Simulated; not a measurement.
# Magnetic state of EuFe2As2 from several starts

Does EuFe2As2 prefer parallel or opposed moments?

Main program and level: unnamed code; LDA with U = 6 eV on Eu f; plane-wave spin-polarised DFT, collinear, default PAW files, self-consistent single point.

**1. The starting structure**

It takes space group I4/mmm (No. 139, tetragonal). The conventional cell has a = 3.906 Å, b = 3.906 Å, c = 12.125 Å, α = 90.00°, β = 90.00°, γ = 90.00°. Eu has 8 As at 3.23 Å and 8 Fe at 3.61 Å nearest. Nearest to Fe lie 4 As at 2.38 Å and 4 Fe at 2.76 Å and 4 Eu at 3.61 Å. Nearest to As lie 4 Fe at 2.38 Å and 4 Eu at 3.23 Å. Farther neighbours are not listed.

As a file:

```cif
data_structure
_symmetry_space_group_name_H-M 'P 1'
_symmetry_Int_Tables_number 1
_cell_length_a 6.6619
_cell_length_b 6.6619
_cell_length_c 6.6619
_cell_angle_alpha 145.904
_cell_angle_beta 145.904
_cell_angle_gamma 48.989
_cell_volume 92.50
loop_
_atom_site_label
_atom_site_type_symbol
_atom_site_fract_x
_atom_site_fract_y
_atom_site_fract_z
_atom_site_occupancy
Eu1 Eu 0.00000 0.00000 0.00000 1
Fe2 Fe 0.25000 0.75000 0.50000 1
Fe3 Fe 0.75000 0.25000 0.50000 1
As4 As 0.36250 0.36250 0.00000 1
As5 As 0.63750 0.63750 0.00000 1
```

**2. Order 1, typed as ferro +++**

The density is converged from the given moments; the state reached depends on that start.

All moments start parallel, the simplest order.

Contents of input.yaml:

```yaml
crystal:
  lattice:
    - [-1.9531, 1.9531, 6.06235]
    - [1.9531, -1.9531, 6.06235]
    - [1.9531, 1.9531, -6.06235]
  atoms:
    - { symbol: Eu, position: [0.0, 0.0, 0.0], spin: 7.0 }
    - { symbol: Fe, position: [0.25, 0.75, 0.5], spin: 2.8 }
    - { symbol: Fe, position: [0.75, 0.25, 0.5], spin: 2.8 }
    - { symbol: As, position: [0.3625, 0.3625, 0.0] }
    - { symbol: As, position: [0.6375, 0.6375, 0.0] }
magnetization:
  spin_polarized: true
kpoints:
  mp_grid: { grid: [14, 14, 14] }
hamiltonian:
  xc: lda
  hubbard:
    sites: [{ species: Eu, l: f, u_eff: 6.0 }]
    projectors: ortho-atomic
scf:
  occupations: { method: fermi_dirac, width: 0.1 }
  lower_state_search: "off"
checkpoint:
  write: ground.run
  compress: false
  write_wavefunctions: false
  write_every: 100000
```

Started as:

```sh
> dft run input.yaml --threads 4 --pin off --max-ram 8192MiB --backend cpu --events-out ev --progress --plain --runs-dir out
```

Numbers of over 12 decimals in the logs are rounded to 6 here.

Log:

```text
basis.fft_grid_basis auto: the FFT boxes are laid along the combinations [[1, 0, 1], [0, 1, 1], [0, 0, 1]] of the cell's own vectors, 3.906, 3.906 and 6.662 Å long. The dense box has 27×27×45 points. Along the cell's own vectors, as sized, it would have 45×45×45, 2.78 times as many. Of the 16 symmetry operations that the crystal satisfies within crystal.symmetry.tolerance (time reversal apart; of a slab, those that k [...]
Engine: dft, aarch64-unknown-linux-gnu
Pseudopotentials: kind: paw
Pseudopotential: Eu, paw, valence charge 17, recommended cutoff 420 eV (normal), Eu.paw
Pseudopotential: Fe, paw, valence charge 16, recommended cutoff 420 eV (normal), Fe.paw
Pseudopotential: As, paw, valence charge 15, recommended cutoff 420 eV (normal), As.paw
Functional definition: SPW92
  exchange = slater_x
  correlation = pw_c
Crystal: 5 atoms, lattice volume = 92.502 Å³
Basis set: ecut = 420 eV, 1849 PW (Γ), FFT grids on a1+a3, a2+a3, a3
Bands: 55, of which v1, the nominal top of the filled ones, is band 40 counted from 1 (39 counted from 0)
Symmetry: 16 space group operations
Space group: I4/mmm (ITA 139), of the structure as read, at distance tolerance 4.5e-5 Å
Magnetic group: BNS 139.531 (UNI 1191), of the structure as read, at distance tolerance 4.5e-5 Å
k-points: 244 of 2744
Non-local potential: Eu, projectors of the file, l = 0: 3, l = 1: 2, l = 2: 2, l = 3: 3
Non-local potential: Fe, projectors of the file, l = 0: 3, l = 1: 2, l = 2: 3, l = 3: 1
Non-local potential: As, projectors of the file, l = 0: 2, l = 1: 2, l = 2: 3, l = 3: 1
PAW form: soft (Blöchl's): semilocal exchange-correlation on the pseudo side does not see the compensation charge
PAW frozen core: Eu, regenerated for the run's functional, and the local potential with it (the file was generated under x = pbe(κ = 0.804, μ = 0.219515), c = pbe(β = 0.066725))
PAW frozen core: Fe, regenerated for the run's functional, and the local potential with it (the file was generated under x = pbe(κ = 0.804, μ = 0.219515), c = pbe(β = 0.066725))
PAW frozen core: As, regenerated for the run's functional, and the local potential with it (the file was generated under x = pbe(κ = 0.804, μ = 0.219515), c = pbe(β = 0.066725))
PAW one-centre angular grid: Eu, 590 points (default); XC on 64 Gauss nodes
PAW one-centre angular grid: Fe, 590 points (default); XC on 64 Gauss nodes
PAW one-centre angular grid: As, 590 points (default); XC on 64 Gauss nodes
Initial density: superposition of atomic densities (chi_scale 0.1, normalization cell)
Starting moments: Σ|m| = 12.6 μB on 3 of 5 sites
Initial wavefunctions: pseudopotential atomic-orbital guess
Functional: x = slater, c = lda
SCF iter   1: F=—  HF=-26954.225774 eV  |F-HF|=—  |Δ(HF+E_count)|=         —  Δρ=2.16e-1 (↑2.16e-1 ↓1.77e-1)  dr2=1.02e1  dr2_m=3.16e1  M=10.658 μB ∫|m|=10.956 μB  β_m=0.30  ethr=3.10e-3  ⟨swp⟩=5.9  Hψ=89874  notcnv=0  defer=70
preconditioner: auto → Kerker (q_TF=auto, 2.657 Å⁻¹)  [metal: Δε(μ)=0.001 eV  Ē_g=10.215 eV  σ=0.100 eV  W_gap=0.00  n_scr=32 (ndim 8)  ℏωp=24.7 eV  f_vac=0.000  D(μ)=6.31/eV (n_scr^D=62)]
spin=Collinear: Kerker preconditioning applied to the charge; magnetization (m = ρ↑ − ρ↓) channel mixes plain (no charge-response kernel on spin).
SCF iter   2: F=—  HF=-26954.625729 eV  |F-HF|=—  |Δ(HF+E_count)|=   4.00e-1  Δρ=1.52e-1 (↑1.52e-1 ↓1.15e-1)  dr2=2.10e0  dr2_m=1.47e1  M=11.100 μB ∫|m|=11.365 μB  β_m=0.30  ethr=3.10e-3  ⟨swp⟩=3.2  Hψ=51689  notcnv=0  defer=2348
SCF iter   3: F=—  HF=-26955.021169 eV  |F-HF|=—  |Δ(HF+E_count)|=   3.95e-1  Δρ=1.02e-1 (↑1.02e-1 ↓8.55e-2)  dr2=1.81e0  dr2_m=7.35e0  M=10.616 μB ∫|m|=10.951 μB  β_m=0.30  ethr=2.66e-3  ⟨swp⟩=3.0  Hψ=43492  notcnv=0  defer=2547
SCF iter   4: F=—  HF=-26955.053444 eV  |F-HF|=—  |Δ(HF+E_count)|=   3.23e-2  Δρ=6.39e-2 (↑5.67e-2 ↓6.39e-2)  dr2=3.02e-1  dr2_m=3.06e0  M=10.618 μB ∫|m|=10.953 μB  β_m=0.30  ethr=2.29e-3  ⟨swp⟩=3.0  Hψ=45476  notcnv=0  defer=2501
SCF iter   5: F=—  HF=-26955.308230 eV  |F-HF|=—  |Δ(HF+E_count)|=   2.55e-1  Δρ=5.97e-2 (↑5.97e-2 ↓4.43e-2)  dr2=2.47e-1  dr2_m=2.28e0  M=10.597 μB ∫|m|=10.943 μB  β_m=0.30  ethr=3.82e-4  ⟨swp⟩=3.4  Hψ=56307  notcnv=0  defer=2534
SCF iter   6: F=—  HF=-26955.227426 eV  |F-HF|=—  |Δ(HF+E_count)|=   8.08e-2  Δρ=3.42e-2 (↑3.19e-2 ↓3.42e-2)  dr2=1.19e-2  dr2_m=9.22e-1  M=10.459 μB ∫|m|=10.817 μB  β_m=0.30  ethr=3.13e-4  ⟨swp⟩=3.3  Hψ=51387  notcnv=0  defer=2515
SCF iter   7: F=—  HF=-26955.266732 eV  |F-HF|=—  |Δ(HF+E_count)|=   3.93e-2  Δρ=2.66e-2 (↑2.38e-2 ↓2.66e-2)  dr2=2.32e-2  dr2_m=5.39e-1  M=10.277 μB ∫|m|=10.654 μB  β_m=0.30  ethr=1.50e-5  ⟨swp⟩=2.5  Hψ=52276  notcnv=0  defer=2505
SCF iter   8: F=—  HF=-26955.292799 eV  |F-HF|=—  |Δ(HF+E_count)|=   2.61e-2  Δρ=2.09e-2 (↑2.00e-2 ↓2.09e-2)  dr2=8.51e-3  dr2_m=3.53e-1  M=10.150 μB ∫|m|=10.536 μB  β_m=0.30  ethr=1.50e-5  ⟨swp⟩=1.6  Hψ=33311  notcnv=0  defer=2499
SCF iter   9: F=—  HF=-26955.312302 eV  |F-HF|=—  |Δ(HF+E_count)|=   1.95e-2  Δρ=1.66e-2 (↑1.64e-2 ↓1.66e-2)  dr2=2.18e-3  dr2_m=2.30e-1  M=10.051 μB ∫|m|=10.438 μB  β_m=0.30  ethr=1.08e-5  ⟨swp⟩=2.0  Hψ=37364  notcnv=0  defer=2498
SCF iter  10: F=—  HF=-26955.327658 eV  |F-HF|=—  |Δ(HF+E_count)|=   1.54e-2  Δρ=1.54e-2 (↑1.54e-2 ↓1.52e-2)  dr2=2.02e-3  dr2_m=1.98e-1  M=9.905 μB ∫|m|=10.298 μB  β_m=0.30  ethr=2.76e-6  ⟨swp⟩=2.0  Hψ=40858  notcnv=0  defer=2497
[...]
spin-set hold released at iteration 15 (site moments' squared step at or under half its running peak, from the soft ceiling on): the magnetisation degrees of freedom join the quasi-Newton model from the next iteration; the mixer history was flushed
[...]
SCF iter  20: F=—  HF=-26955.487127 eV  |F-HF|=—  |Δ(HF+E_count)|=   6.88e-3  Δρ=4.23e-3 (↑4.23e-3 ↓1.43e-3)  dr2=3.68e-3  dr2_m=5.16e-3  M=7.924 μB ∫|m|=8.107 μB  β_m=0.74  ethr=1.19e-6  ⟨swp⟩=3.0  Hψ=57430  notcnv=0  defer=2444
SCF iter  21: F=—  HF=-26955.488964 eV  |F-HF|=—  |Δ(HF+E_count)|=   1.84e-3  Δρ=1.33e-3 (↑1.33e-3 ↓1.13e-3)  dr2=4.07e-3  dr2_m=5.97e-4  M=8.030 μB ∫|m|=8.227 μB  β_m=0.87  ethr=1.19e-6  ⟨swp⟩=2.1  Hψ=43332  notcnv=0  defer=2444
SCF iter  22: F=—  HF=-26955.489108 eV  |F-HF|=—  |Δ(HF+E_count)|=   1.44e-4  Δρ=9.01e-4 (↑6.35e-4 ↓9.01e-4)  dr2=1.83e-3  dr2_m=1.11e-4  M=8.048 μB ∫|m|=8.245 μB  β_m=0.73  ethr=1.19e-6  ⟨swp⟩=2.0  Hψ=32318  notcnv=0  defer=2444
SCF iter  23: F=—  HF=-26955.488933 eV  |F-HF|=—  |Δ(HF+E_count)|=   1.75e-4  Δρ=3.64e-4 (↑1.58e-4 ↓3.64e-4)  dr2=1.66e-4  dr2_m=3.47e-5  M=8.045 μB ∫|m|=8.239 μB  β_m=0.71  ethr=1.19e-6  ⟨swp⟩=2.0  Hψ=31524  notcnv=0  defer=2444
SCF iter  24: F=—  HF=-26955.488919 eV  |F-HF|=—  |Δ(HF+E_count)|=   1.38e-5  Δρ=4.11e-5 (↑4.11e-5 ↓4.00e-5)  dr2=4.19e-6  dr2_m=6.56e-7  M=8.030 μB ∫|m|=8.221 μB  β_m=0.85  ethr=2.10e-7  ⟨swp⟩=1.8  Hψ=30609  notcnv=0  defer=2444
SCF iter  25: F=—  HF=-26955.488920 eV  |F-HF|=—  |Δ(HF+E_count)|=   7.19e-7  Δρ=5.42e-5 (↑4.24e-5 ↓5.42e-5)  dr2=8.93e-6  dr2_m=1.19e-7  M=8.030 μB ∫|m|=8.222 μB  β_m=0.85  ethr=5.31e-9  ⟨swp⟩=2.3  Hψ=46023  notcnv=0  defer=2442
SCF iter  26: F=—  HF=-26955.488919 eV  |F-HF|=—  |Δ(HF+E_count)|=   8.54e-7  Δρ=1.15e-5 (↑1.15e-5 ↓6.25e-6)  dr2=2.05e-7  dr2_m=2.82e-8  M=8.030 μB ∫|m|=8.221 μB  β_m=0.93  ethr=5.31e-9  ⟨swp⟩=2.3  Hψ=33059  notcnv=0  defer=2442
iter 27 met the thresholds in force, and the SCF goes on: an eigenvalue changes by 1.13 meV, over its tolerance of 0.50 meV (output.eigenvalues, Limitations)
SCF iter  27: F=-26955.488919 eV  HF=-26955.488919 eV  |F-HF|=9.34e-8  |Δ(HF+E_count)|=   2.18e-8  Δρ=5.84e-6 (↑5.84e-6 ↓2.61e-6)  dr2=7.67e-8  dr2_m=5.21e-9  M=8.031 μB ∫|m|=8.222 μB  β_m=0.77  ethr=1.27e-10  ⟨swp⟩=10.2  Hψ=115253  notcnv=0
SCF iter  28: F=-26955.488919 eV  HF=-26955.488919 eV  |F-HF|=2.62e-9  |Δ(HF+E_count)|=   9.99e-9  Δρ=2.23e-6 (↑1.23e-6 ↓2.23e-6)  dr2=3.63e-9  dr2_m=2.02e-9  M=8.031 μB ∫|m|=8.222 μB  ethr=9.71e-11  ⟨swp⟩=1.6  Hψ=69243  notcnv=0
SCF 1 converged in 28 iterations: F = -26955.488919 eV  dr2 = 3.63e-9
  greatest PAW one-centre occupation: 1.002 electrons in one spin orbital (limit 2), on the Fe atom at site 2 (counted from 0), in its partial waves of l = 1
SCF converged after 28 iterations
an eigenvalue changed by more than its tolerance at an iteration that met the thresholds in force, so the SCF went on 1 time: the last check found none over its tolerance
Magnetization: 8.0311 μB (43.5156 up, 35.4844 down)
Absolute magnetization: 8.2193 μB (∫|ρ↑−ρ↓|, with the PAW one-centre terms)
Spin contamination: 0.0380 ħ² per cell (⟨S²⟩ above its minimum at these occupations)
Per-site moments (μB) at R_I (Å): [(6.926519, 1.330821), (0.485890, 0.982683), (0.485890, 0.982683), (-0.033209, 0.982683), (-0.033209, 0.982683)]
Free energy (F): -26955.488919 eV
Harris-Foulkes:  -26955.488919 eV  (|F-HF|=2.62e-9)
Internal energy: -26955.321363 eV  (E = F + TS)
E sigma→0 (E₀):  -26955.405141 eV
Entropy (-TS):   -0.167556 eV (-33.511 meV/atom)
Fermi energy:    13.412744 eV
--- Per-component energies (eV) ---
  E_band       = -922.490148
  E_kinetic    = 1265.398281
  E_local      = -10845.936589  (includes V_loc(G=0)·N_el)
  E_nonlocal   = -396.810794
  E_hartree    = 5059.958737
  E_xc         = -567.753996
  E_vxc        = -664.816278  (∫ρ·V_xc dr)
  E_hubbard    = 0.204422  (on-site DFT+U / exact-exchange correction)
  E_vhub       = -20.450777  (the Hubbard potential's part of the band-sum identity)
  E_paw        = -12313.499198  (= ΣΔE_a)
  E_vpaw       = -379.794280  (= ΣTr[D̂ρ^β])
  E_aug_tail   = 0.001574  (compensation charges beyond the density's cutoff)
  E_ewald      = -9162.972219
  E_core_change = 6.088420  (= ΣΔE_core)
  E_smearing   = -0.167556  (= −TS)
  E_closure    = 0.000000  (closes the sum)
  Σ components = -26955.488919   (vs F -26955.488919, Δ=0.00e0)
Occupation matrices written to <dir>
```

Run time: 1.9 min. Hardware: 4 threads of Arm Neoverse V1, shared host; peak memory 2 GiB.

The column dr2 measures how far the density is from self-consistency, as an energy; F and HF (Harris–Foulkes) agree once it is small.

Site moment by atom:

```tsv
atom	site moment (μB)
Eu1	6.93
Fe2	0.49
Fe3	0.49
As4	-0.03
As5	-0.03
```

The run ends ferromagnetic, with moments up to 6.93 μB.

**3. Order 2, typed as ferri ++−**

Now an order with opposed moments, at the same cutoff and smearing.

input.yaml: that of step 2 with these lines changed.

```diff
@@ -8,3 +8,3 @@
     - { symbol: Fe, position: [0.25, 0.75, 0.5], spin: 2.8 }
-    - { symbol: Fe, position: [0.75, 0.25, 0.5], spin: 2.8 }
+    - { symbol: Fe, position: [0.75, 0.25, 0.5], spin: -2.8 }
     - { symbol: As, position: [0.3625, 0.3625, 0.0] }
```

Log:

```text
[...]
Crystal: 5 atoms, lattice volume = 92.502 Å³
Basis set: ecut = 420 eV, 1849 PW (Γ), FFT grids on a1+a3, a2+a3, a3
Bands: 55, of which v1, the nominal top of the filled ones, is band 40 counted from 1 (39 counted from 0)
Symmetry: 8 space group operations
[...]
k-points: 244 of 2744 (time reversal used)
[...]
Starting moments: Σ|m| = 12.6 μB on 3 of 5 sites
[...]
SCF iter   1: F=—  HF=-26954.639026 eV  |F-HF|=—  |Δ(HF+E_count)|=         —  Δρ=2.23e-1 (↑2.23e-1 ↓1.71e-1)  dr2=1.11e1  dr2_m=3.19e1  M=7.167 μB ∫|m|=10.854 μB  β_m=0.30  ethr=3.10e-3  ⟨swp⟩=5.9  Hψ=90731  notcnv=0  defer=97
[...]
SCF iter  10: F=—  HF=-26955.478848 eV  |F-HF|=—  |Δ(HF+E_count)|=   7.61e-3  Δρ=1.08e-2 (↑1.08e-2 ↓9.64e-3)  dr2=3.30e-3  dr2_m=8.81e-2  M=7.149 μB ∫|m|=10.612 μB  β_m=0.30  ethr=8.03e-6  ⟨swp⟩=1.6  Hψ=33040  notcnv=0  defer=2675
[...]
spin-set hold released at iteration 10 (site moments contracting): the magnetisation degrees of freedom join the quasi-Newton model from the next iteration; the mixer history was flushed
SCF iter  11: F=—  HF=-26955.484489 eV  |F-HF|=—  |Δ(HF+E_count)|=   5.64e-3  Δρ=1.07e-2 (↑6.92e-3 ↓1.07e-2)  dr2=3.62e-2  dr2_m=6.14e-2  M=7.083 μB ∫|m|=10.555 μB  β_m=0.65  ethr=4.18e-6  ⟨swp⟩=2.0  Hψ=34060  notcnv=0  defer=2672
[...]
SCF iter  26: F=-26955.504881 eV  HF=-26955.504881 eV  |F-HF|=2.96e-8  |Δ(HF+E_count)|=   1.11e-8  Δρ=2.91e-6 (↑2.13e-6 ↓2.91e-6)  dr2=3.30e-8  dr2_m=2.11e-9  M=7.110 μB ∫|m|=9.747 μB  ethr=1.27e-10  ⟨swp⟩=10.0  Hψ=113684  notcnv=0
SCF 1 converged in 26 iterations: F = -26955.504881 eV  dr2 = 3.30e-8
[...]
SCF converged after 26 iterations
Magnetization: 7.1103 μB (43.0551 up, 35.9449 down)
Absolute magnetization: 9.7478 μB (∫|ρ↑−ρ↓|, with the PAW one-centre terms)
[...]
Per-site moments (μB) at R_I (Å): [(6.927993, 1.330821), (1.206557, 0.982683), (-1.178034, 0.982683), (-0.013593, 0.982683), (-0.013593, 0.982683)]
Free energy (F): -26955.504881 eV
[...]
Internal energy: -26955.332646 eV  (E = F + TS)
E sigma→0 (E₀):  -26955.418763 eV
Entropy (-TS):   -0.172236 eV (-34.447 meV/atom)
Fermi energy:    13.464560 eV
[...]
Occupation matrices written to <dir>
```

Wall time 2.8 min (4 threads); peak memory 2.1 GiB.

Site moment by atom:

```tsv
atom	site moment (μB)
Eu1	6.93
Fe2	1.21
Fe3	-1.18
As4	-0.01
As5	-0.01
```

The run ends ferrimagnetic, with moments up to 6.93 μB, 3.19 meV an atom below the first run in free energy.

**4. Start 3: antiferro q=(0,1/2,0) +−+−−+**

Wavevectors q are in fractions of the reciprocal vectors of the first cell as typed.

The cell is doubled to 10 atoms to hold this order.

input.yaml, the sections that differ from step 3:

```yaml
crystal:
  lattice:
    - [-1.9531, 1.9531, 6.06235]
    - [3.9062, -3.9062, 12.1247]
    - [1.9531, 1.9531, -6.06235]
  atoms:
    - { symbol: Eu, position: [0.0, 0.0, 0.0], spin: 7.0 }
    - { symbol: Eu, position: [0.0, 0.5, 0.0], spin: -7.0 }
    - { symbol: Fe, position: [0.25, 0.375, 0.5], spin: 2.8 }
    - { symbol: Fe, position: [0.25, 0.875, 0.5], spin: -2.8 }
    - { symbol: Fe, position: [0.75, 0.125, 0.5], spin: -2.8 }
    - { symbol: Fe, position: [0.75, 0.625, 0.5], spin: 2.8 }
    - { symbol: As, position: [0.3625, 0.18125, 0.0] }
    - { symbol: As, position: [0.3625, 0.68125, 0.0] }
    - { symbol: As, position: [0.6375, 0.31875, 0.0] }
    - { symbol: As, position: [0.6375, 0.81875, 0.0] }
kpoints:
  mp_grid: { grid: [14, 7, 14] }
# magnetization, hamiltonian, scf, checkpoint: as in step 3
```

Log:

```text
[...]
Crystal: 10 atoms, lattice volume = 185.004 Å³
Basis set: ecut = 420 eV, 3645 PW (Γ), FFT grids on a1+a3, a2+2a3, a3
Bands: 110, of which v1, the nominal top of the filled ones, is band 79 counted from 1 (78 counted from 0)
Symmetry: 4 space group operations
[...]
k-points: 372 of 1372
[...]
Starting moments: Σ|m| = 25.2 μB on 6 of 10 sites
[...]
Free energy (F): -53911.035986 eV
[...]
Internal energy: -53910.693294 eV  (E = F + TS)
E sigma→0 (E₀):  -53910.864640 eV
Entropy (-TS):   -0.342692 eV (-34.269 meV/atom)
Fermi energy:    13.471729 eV
[...]
Occupation matrices written to <dir>
[key lines of the parts left out:]
SCF converged after 21 iterations
Magnetization: 0.0000 μB (79.0000 up, 79.0000 down)
```

The job ended after 6.3 min (4 threads; peak memory 7.7 GiB; 25 min of CPU time).

Site moment by atom:

```tsv
atom	site moment (μB)
Eu1	6.92
Eu2	-6.92
Fe3	1.17
Fe4	-1.17
Fe5	-1.17
Fe6	1.17
As7	0.02
As8	-0.02
As9	-0.02
As10	0.02
```

The run ends antiferromagnetic, with moments up to 6.92 μB, 5.81 meV an atom below the first run in free energy.

**5. Start 4: antiferro q=(1/2,1/2,1/2) +−+−+−**

A self-consistent run from these starting moments shows which magnetic state they lead to.

This order needs a doubled cell of 10 atoms.

This run holds the same structure in another cell (a 6.662 → 13.324 Å, b 13.324 → 12.125 Å, c 6.662 → 3.906 Å, α 145.9 → 90.0°, β 145.9 → 73.0°, γ 49.0 → 24.5°).

input.yaml, the sections that differ from step 4:

```yaml
crystal:
  lattice:
    - [-3.9062, 3.9062, 12.1247]
    - [0.0, 0.0, 12.1247]
    - [0.0, 3.9062, 0.0]
  atoms:
    - { symbol: Eu, position: [0.0, 0.0, 0.0], spin: 7.0 }
    - { symbol: Eu, position: [0.5, 0.0, 0.0], spin: -7.0 }
    - { symbol: Fe, position: [0.5, 0.75, 0.5], spin: 2.8 }
    - { symbol: Fe, position: [0.0, 0.75, 0.5], spin: -2.8 }
    - { symbol: Fe, position: [0.0, 0.25, 0.5], spin: 2.8 }
    - { symbol: Fe, position: [0.5, 0.25, 0.5], spin: -2.8 }
    - { symbol: As, position: [0.0, 0.3625, 0.0] }
    - { symbol: As, position: [0.5, 0.3625, 0.0] }
    - { symbol: As, position: [0.0, 0.6375, 0.0] }
    - { symbol: As, position: [0.5, 0.6375, 0.0] }
kpoints:
  mp_grid: { grid: [7, 14, 14] }
# magnetization, hamiltonian, scf, checkpoint: as in step 4
```

Log:

```text
[...]
Crystal: 10 atoms, lattice volume = 185.004 Å³
Basis set: ecut = 420 eV, 3665 PW (Γ)
Bands: 110, of which v1, the nominal top of the filled ones, is band 79 counted from 1 (78 counted from 0)
Symmetry: 8 space group operations
[...]
k-points: 144 of 1372 (time reversal used)
[...]
Starting moments: Σ|m| = 25.2 μB on 6 of 10 sites
[...]
Free energy (F): -53910.969862 eV
[...]
Internal energy: -53910.629329 eV  (E = F + TS)
E sigma→0 (E₀):  -53910.799596 eV
Entropy (-TS):   -0.340532 eV (-34.053 meV/atom)
Fermi energy:    13.420942 eV
[...]
Occupation matrices written to <dir>
[key lines of the parts left out:]
SCF converged after 28 iterations
Magnetization: 0.0000 μB (79.0000 up, 79.0000 down)
```

Run time: 5.5 min. Hardware: 4 threads; peak memory 4 GiB.

The run ends antiferromagnetic, with moments up to 6.92 μB, 0.798 meV an atom above the first run in free energy.

(Part 1 of 2 ends here.)

[Logs and program files are shortened in this print: banners, set-up blocks, solver, clock and traceback lines can be left out without a mark of their own.]

[Logs are printed without paths, hosts, clocks, repeated set-up lines and the standing remarks that a program may print on its own settings, such as how far it seeks lower states.]

[Hosts, paths, dates, database ids (printed as entryN), source tags and the programs' standing remarks are cut or masked in the printed files.]

[Where a cell is said to come from a database of computed structures, the database is the Materials Project.]
